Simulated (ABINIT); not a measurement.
An input for ABINIT 10.8.3 (Rb2Te (Fm-3m)):

```
acell 3*1.0 Angstrom
rprim 
  0.000000000000 4.281104429000 4.281104429000
  4.281104429000 0.000000000000 4.281104429000
  4.281104429000 4.281104429000 -0.000000000000
ntypat 2
znucl 37 52
natom 3
typat 1 1 2
xred 
  0.250000000000 0.250000000000 0.250000000000
  0.750000000000 0.750000000000 0.750000000000
  0.000000000000 0.000000000000 0.000000000000
pp_dirpath "pseudos"
pseudos "Rb.upf, Te.upf"
ecut 39
ngkpt 4 4 4
nshiftk 1
shiftk 0 0 0
kptopt 1
chksymbreak 0
nband 26
occopt 1
tolvrs 1e-10
nstep 60
prtwf 0
optforces 0
optstress 0
indata_prefix "in"
outdata_prefix "out"
tmpdata_prefix "tmp"
```

```sh
OMP_NUM_THREADS=1 mpirun -n 8 abinit run.abi > log
```

Estimate wall time and host memory on 8 MPI ranks of Arm Neoverse V2, shared host.

It took 21 s; on shared hardware allow 10 s to 42 s. Peak host memory was 1.2 GiB.

[Paths, hosts, dates, memory and timing lines, banners, echoed tables and standing remarks are left out of the program output.]

[Logs are printed without paths, hosts, clocks, repeated set-up lines and the standing remarks that a program may print on its own settings, such as how far it seeks lower states.]

[Runs of the session that timed out or met a known fault of the program may be left out.]

[Hosts, paths, dates, database ids (printed as entryN), source tags and the programs' standing remarks are cut or masked in the printed files.]

[G0W0 gaps are taken among the corrected bands and points alone; a level outside them can change the order at an edge.]

[Where the unnamed code stands beside ABINIT at settings called matched, ABINIT's density can come from a denser mesh and the files from another edition; pairs whose starting gaps differed by over 0.03 eV were left out, so agreement reads better than it is.]
